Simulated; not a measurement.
# Collinear magnetic orders of Yb in Im-3m, not its usual structure

Wanted: the moments of Yb in Im-3m, not its usual structure and the energy of each order that was tried.

Method: PBE with U = 4.8 eV on Yb f; plane-wave spin-polarised DFT, collinear, default PAW files, self-consistent single point.

This is a report of a sequence of runs, with most program output left out.

This is not the structure that Yb takes at ambient pressure and room temperature (fcc); it is a model or a phase of other conditions.

## (1) The structure

Symmetry: Im-3m, No. 229, cubic system. The conventional cell has a = 4.303 Å, b = 4.303 Å, c = 4.303 Å, α = 90.00°, β = 90.00°, γ = 90.00°. Nearest to Yb lie 8 Yb at 3.73 Å.

## (2) Run 1 (ferro +)

The first start has every moment pointing the same way.

Contents of input.yaml:

```yaml
crystal:
  lattice:
    - [-2.151483, 2.151483, 2.151483]
    - [2.151483, -2.151483, 2.151483]
    - [2.151483, 2.151483, -2.151483]
  atoms:
    - { symbol: Yb, position: [0.0, 0.0, 0.0], spin: 1.0 }
magnetization:
  spin_polarized: true
kpoints:
  mp_grid: { grid: [14, 14, 14] }
hamiltonian:
  xc: pbe
  hubbard: { sites: [{ species: Yb, l: f, u_eff: 4.8 }] }
scf:
  occupations: { method: fermi_dirac, width: 0.1 }
  lower_state_search: "off"
checkpoint:
  write: ground.run
  compress: false
  write_wavefunctions: false
  write_every: 100000
```

Launch:

```bash
$ dft run input.yaml --threads 2 --pin off --max-ram 5120MiB --backend cpu --events-out ev --progress --plain --runs-dir out
```

Wall time 7.2 s (2 threads of Arm Neoverse V2, shared host); peak memory 0.39 GiB; 14 s of CPU time.

The site moment vanishes on all atoms.

The run ends non-magnetic by the rule used here (no moment over 0.15 μB; the largest is 0.000).

## (3) Run 2 (antiferro q=(0,0,1/2) +−)

Wavevectors q are in fractions of the reciprocal vectors of the first cell as typed.

Now an order with opposed moments, at the same cutoff and smearing.

This order needs a doubled cell of 2 atoms.

input.yaml, the sections that differ from step 2:

```yaml
crystal:
  lattice:
    - [-2.151483, 2.151483, 2.151483]
    - [2.151483, -2.151483, 2.151483]
    - [4.302966, 4.302966, -4.302966]
  atoms:
    - { symbol: Yb, position: [0.0, 0.0, 0.0], spin: 1.0 }
    - { symbol: Yb, position: [0.0, 0.0, 0.5], spin: -1.0 }
kpoints:
  mp_grid: { grid: [14, 14, 7] }
# magnetization, hamiltonian, scf, checkpoint: as in step 2
```

Run time: 28 s. Hardware: 2 threads; peak memory 1 GiB; 56 s of CPU time.

The site moment vanishes on all atoms.

The run ends non-magnetic by the rule used here (no moment over 0.15 μB; the largest is 0.000).

## (4) Start 3: antiferro q=(1/2,1/2,1/2) +−

The density is converged from the given moments; the state reached depends on that start.

The cell is doubled to 2 atoms to hold this order.

This run holds the same structure in another cell (a 3.726 → 7.453 Å, b 3.726 → 4.303 Å, c 7.453 → 4.303 Å, α 109.5 → 90.0°, β 109.5 → 54.7°, γ 109.5 → 54.7°).

input.yaml, the sections that differ from step 3:

```yaml
crystal:
  lattice:
    - [-4.302966, 4.302966, 4.302966]
    - [0.0, 0.0, 4.302966]
    - [0.0, 4.302966, 0.0]
  atoms:
    - { symbol: Yb, position: [0.0, 0.0, 0.0], spin: 1.0 }
    - { symbol: Yb, position: [0.5, 0.0, 0.0], spin: -1.0 }
kpoints:
  mp_grid: { grid: [7, 14, 14] }
# magnetization, hamiltonian, scf, checkpoint: as in step 3
```

Wall time 7.6 s (2 threads); peak memory 0.52 GiB.

The site moment vanishes on all atoms.

The run ends non-magnetic by the rule used here (no moment over 0.15 μB; the largest is 0.000).

## (5) Outcome

- lowest state found: non-magnetic
- starts that kept a moment: 0 of 3

What this shows: None of the 3 starts keeps a moment, so these runs find no magnetism at this level; orders in larger cells may still exist. The runs' energies spread over under 0.001 meV an atom.

What this leaves open: Only free energies at a smearing of 0.1 eV are compared; with states at the Fermi level the differences shift at zero width. Only 1 distinct collinear end states were compared; further patterns, canted and longer-period orders are not in the ranking. The cell is a computed entry of a database, at its computed volume; whether it is the phase that this substance takes at low temperature was not checked, so the results belong to this structure alone. The program's own search for lower states was off in the run that this rests on. Compounds of Ce, Sm and Yb can be of mixed valence; a U then imposes a local moment that the real crystal need not have.

[Logs and program files are shortened in this print: banners, set-up blocks, solver, clock and traceback lines can be left out without a mark of their own.]

[Logs are printed without paths, hosts, clocks, repeated set-up lines and the standing remarks that a program may print on its own settings, such as how far it seeks lower states.]

[Hosts, paths, dates, database ids (printed as entryN), source tags and the programs' standing remarks are cut or masked in the printed files.]

[Where a cell is said to come from a database of computed structures, the database is the Materials Project.]
